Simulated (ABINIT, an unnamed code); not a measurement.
# A GW chain in ABINIT: KBr (Pm-3m), part 3 of 3

Wanted: ground state, empty states, screening and self-energy for KBr (Pm-3m).

ABINIT 10.8.3.22 (patched build); LDA and many-body steps on it, plane waves. Known limits of the many-body steps: not at the basis limit; no spin-orbit coupling; coarse k mesh.

So far. Step 4 (Empty states on the mesh, 2×2×2 mesh, 125 bands): On this mesh the gap is 3.473 eV. Step 5 (Screening, 2×2×2 mesh, 115 bands, screening to 176.9 eV): Local fields lower ε∞ by 15 %. On a Γ-centred mesh this coarse the value itself is usually too large, while a short band sum pulls it down.

## 6. Self-energy, 2×2×2 mesh, 115 bands, screening to 176.9 eV

The self-energy is evaluated for the states that the input lists, and the levels follow from it, in one-shot runs by the linearised quasiparticle equation.

This step: G0W0 on LDA, plane waves, norm-conserving pseudopotentials.

The input, run.abi:

```
acell 3*1.0 Angstrom
rprim 
  4.043499000000 0.000000000000 0.000000000000
  0.000000000000 4.043499000000 0.000000000000
  0.000000000000 0.000000000000 4.043499000000
ntypat 2
znucl 19 35
natom 2
typat 1 2
xred 
  0.000000000000 0.000000000000 0.000000000000
  0.500000000000 0.500000000000 0.500000000000
pp_dirpath "pseudos"
pseudos "K.upf, Br.upf"
ecut 32
ngkpt 2 2 2
nshiftk 1
shiftk 0 0 0
kptopt 1
chksymbreak 0
istwfk *1
occopt 1
irdwfk 1
optdriver 4
nband 115
gwcalctyp 0
ecutsigx 32
symsigma 1
nkptgw 2
kptgw 
  0.5000000000 0.5000000000 0.0000000000
  0.0000000000 0.0000000000 0.0000000000
bdgw 
  6 10
  6 11
ecuteps 6.5
irdscr 1
ppmodel 1
indata_prefix "in"
outdata_prefix "out"
tmpdata_prefix "tmp"
```

Command:

```
abinit run.abi > log
```

Numbers of over 12 decimals in the logs are rounded to 6 here.

Log:

```text
.Version 10.8.3.22 of ABINIT. v10.8.2 released Aug 2026.

 Symmetries : space group Pm -3 m (#221); Bravais cP (primitive cubic)
[... echo of the input left out ...]
== DATASET  1 ==================================================================
-   mpi_nproc: 1, omp_nthreads: -1 (-1 if OMP is not activated)

--- !DatasetInfo
iteration_state: {dtset: 1, }
dimensions: {natom: 2, nkpt: 4, mband: 115, nsppol: 1, nspinor: 1, nspden: 1, mpw: 3900, }
cutoff_energies: {ecut:  32.0, pawecutdg:  -1.0, }
electrons: {nelect:   1.60000000E+01, charge:   0.00000000E+00, occopt:   1.00000000E+00, tsmear:   1.00000000E-02, }

 SIGMA: Calculation of the GW corrections

 Based on a program developped by R.W. Godby, V. Olevano, G. Onida, and L. Reining.
 Incorporated in ABINIT by V. Olevano, G.-M. Rignanese, and M. Torrent.
.Using double precision arithmetic ; gwpc =  8

[... cell and pseudopotentials left out ...]
--------------------------------------------------------------------------------

 ==== K-mesh for the wavefunctions ====
 Number of points in the irreducible wedge :     4
[... list of points left out ...]
 Together with 48 symmetry operations and time-reversal symmetry
 yields     8 points in the full Brillouin Zone.

 ==== Q-mesh for screening function ====
 Number of points in the irreducible wedge :     4
[... list of points left out ...]
 Together with 48 symmetry operations and time-reversal symmetry
 yields     8 points in the full Brillouin Zone.

 vcoul_init : cutoff-mode = AUXILIARY_FUNCTION
 q-points for optical limit:   1
     1)      0.000010    0.000020    0.000030
 setmesh: FFT mesh size selected  =    40x   40x   40
          total number of points  =        64000

 Number of electrons calculated from density =   16.0000; Expected =   16.0000
 average of density, n =  0.035863
 r_s =    1.8811
 omega_plasma =   18.2676 [eV]

 === KS Band Gaps ===
  >>>> For spin  1
   Minimum direct gap =   3.7415 [eV], located at k-point      :   0.0000  0.0000  0.0000
   Fundamental gap    =   3.4734 [eV], Top of valence bands at :   0.5000  0.5000  0.0000
                                       Bottom of conduction at :   0.0000  0.0000  0.0000
 SIGMA fundamental parameters:
 PLASMON POLE MODEL  1
 number of plane-waves for SigmaX                 3887
 number of plane-waves for SigmaC and W            365
 number of plane-waves for wavefunctions          3887
 number of bands                                   115
 number of independent spin polarizations            1
 number of spinorial components                      1
 number of k-points in IBZ                           4
 number of q-points in IBZ                           4
 number of symmetry operations                      48
 number of k-points in BZ                            8
 number of q-points in BZ                            8
 number of frequencies for dSigma/dE                 9
 frequency step for dSigma/dE [eV]                0.25
 number of omega for Sigma on real axis              0
 max omega for Sigma on real axis  [eV]           0.00
 zcut for avoiding poles [eV]                     0.10

 EPSILON^-1 parameters (SCR file):
 dimension of the eps^-1 matrix on file            365
 dimension of the eps^-1 matrix used               365
 number of plane-waves for wavefunctions          3887
 number of bands                                   115
 number of q-points in IBZ                           4
 number of frequencies                               2
 number of real frequencies                          1
 number of imag frequencies                          1

 matrix elements of self-energy operator (all in [eV])

 Perturbative Calculation

--- !SelfEnergy_ee
iteration_state: {dtset: 1, }
kpoint     : [   0.500,    0.500,    0.000, ]
spin       : 1
KS_gap     :    4.912
QP_gap     :    7.493
Delta_QP_KS:    2.581
data: !SigmaeeData |
     Band     E0 <VxcDFT>   SigX SigC(E0)      Z dSigC/dE  Sig(E)    E-E0       E
        6  -0.485 -11.786 -15.596   2.012   0.801  -0.248 -13.227  -1.441  -1.927
        7  -0.485 -11.786 -15.596   2.012   0.801  -0.248 -13.227  -1.441  -1.927
        8   0.934 -12.877 -16.623   2.037   0.803  -0.245 -14.250  -1.373  -0.439
        9   5.846  -7.855  -3.158  -3.266   0.844  -0.184  -6.646   1.209   7.055
       10   7.173  -9.021  -3.831  -3.339   0.842  -0.188  -7.463   1.558   8.732

--- !SelfEnergy_ee
iteration_state: {dtset: 1, }
kpoint     : [   0.000,    0.000,    0.000, ]
spin       : 1
KS_gap     :    3.741
QP_gap     :    6.244
Delta_QP_KS:    2.503
data: !SigmaeeData |
     Band     E0 <VxcDFT>   SigX SigC(E0)      Z dSigC/dE  Sig(E)    E-E0       E
        6   0.666 -12.659 -16.413   2.024   0.803  -0.245 -14.048  -1.389  -0.723
        7   0.666 -12.659 -16.413   2.024   0.803  -0.245 -14.048  -1.389  -0.723
        8   0.666 -12.659 -16.413   2.024   0.803  -0.245 -14.048  -1.389  -0.723
        9   4.407  -7.880  -3.262  -3.298   0.844  -0.185  -6.767   1.113   5.521
       10   6.528  -8.328  -3.363  -3.272   0.844  -0.185  -6.900   1.428   7.956
       11   6.528  -8.328  -3.363  -3.272   0.844  -0.185  -6.900   1.428   7.956

== END DATASET(S) ==============================================================
================================================================================

 -outvars: echo values of variables after computation  --------
           etotal      0.0000000000E+00
            nband         115
             nkpt           4
          spgroup         221
 [... the other variables as echoed above ...]

 Calculation completed.
```

Numbers from this step:

* G0W0 gap on the points computed: 5.96 eV
* starting gap on the mesh: 3.473 eV
* k of the valence top: 0.5, 0.5, 0
* k of the conduction bottom: 0, 0, 0
* Z at the valence top: 0.803
* Z at the conduction bottom: 0.844
* least direct G0W0 gap on the computed points: 6.244 eV

The gap on the mesh goes from 3.47 eV to 5.96 eV, a correction of +2.49 eV.

Limits: finite bands, cutoff and mesh; no spin-orbit coupling; coarse k mesh. v1 is the top filled band, c1 the lowest empty one. The levels before and after the correction (eV, zero at the valence-band top of each column):

|  | conduction bottom | valence top |
| --- | --- | --- |
| Kohn-Sham | 3.47 | 0.00 |
| G0W0 | 5.96 | 0.00 |

|  | level | energy (eV) |
| --- | --- | --- |
| Kohn-Sham | (0.5 0.5 0) v3-v2 | -1.420 |
| Kohn-Sham | (0.5 0.5 0) v1 | 0.000 |
| Kohn-Sham | (0.5 0.5 0) c1 | 4.912 |
| Kohn-Sham | (0.5 0.5 0) c2 | 6.239 |
| Kohn-Sham | Γ v3-v1 | -0.268 |
| Kohn-Sham | Γ c1 | 3.473 |
| Kohn-Sham | Γ c2-c3 | 5.593 |
| G0W0 | (0.5 0.5 0) v3-v2 | -1.488 |
| G0W0 | (0.5 0.5 0) v1 | 0.000 |
| G0W0 | (0.5 0.5 0) c1 | 7.494 |
| G0W0 | (0.5 0.5 0) c2 | 9.171 |
| G0W0 | Γ v3-v1 | -0.284 |
| G0W0 | Γ c1 | 5.960 |
| G0W0 | Γ c2-c3 | 8.395 |

## 8. Results

```json
{
  "LDA gap": "3.47 eV, indirect",
  "G0W0 gap on the mesh": "5.96 eV",
  "GW settings": "2×2×2 mesh, 115 bands, screening to 176.9 eV, Godby-Needs plasmon pole",
  "known limits": "not at the basis limit; no spin-orbit coupling; coarse k mesh"
}
```

What this shows: G0W0 moves the gap on the mesh from 3.47 eV to 5.96 eV (+2.49 eV), with Z of 0.80 and 0.84 at the edges. Local fields lower the RPA ε∞ on this mesh from 4.26 to 3.61; a Γ-centred mesh this coarse tends to raise both, most where the direct gap is narrow, while a short band sum lowers them. Only 2 of the mesh's irreducible points were corrected, so a valley elsewhere could overtake. Bands and cutoff are finite, so the gap is not at the basis limit. The miss can reach some tenths of an eV and take either sign; the mesh is an error of its own. In the G0W0 run levels were corrected at 2 k points alone, so a gap called «on the mesh» is the least over those, and an edge elsewhere would be missed. The 2×2×2 mesh is coarse for this cell, which bears on the long-range parts of exchange and screening. The many-body steps are scalar-relativistic: spin-orbit coupling is not in them.

[Paths, hosts, dates, memory and timing lines, banners, echoed tables and standing remarks are left out of the program output.]

[Logs are printed without paths, hosts, clocks, repeated set-up lines and the standing remarks that a program may print on its own settings, such as how far it seeks lower states.]

[Runs of the session that timed out or met a known fault of the program may be left out.]

[Hosts, paths, dates, database ids (printed as entryN), source tags and the programs' standing remarks are cut or masked in the printed files.]

[G0W0 gaps are taken among the corrected bands and points alone; a level outside them can change the order at an edge.]

[Where the unnamed code stands beside ABINIT at settings called matched, ABINIT's density can come from a denser mesh and the files from another edition; pairs whose starting gaps differed by over 0.03 eV were left out, so agreement reads better than it is.]
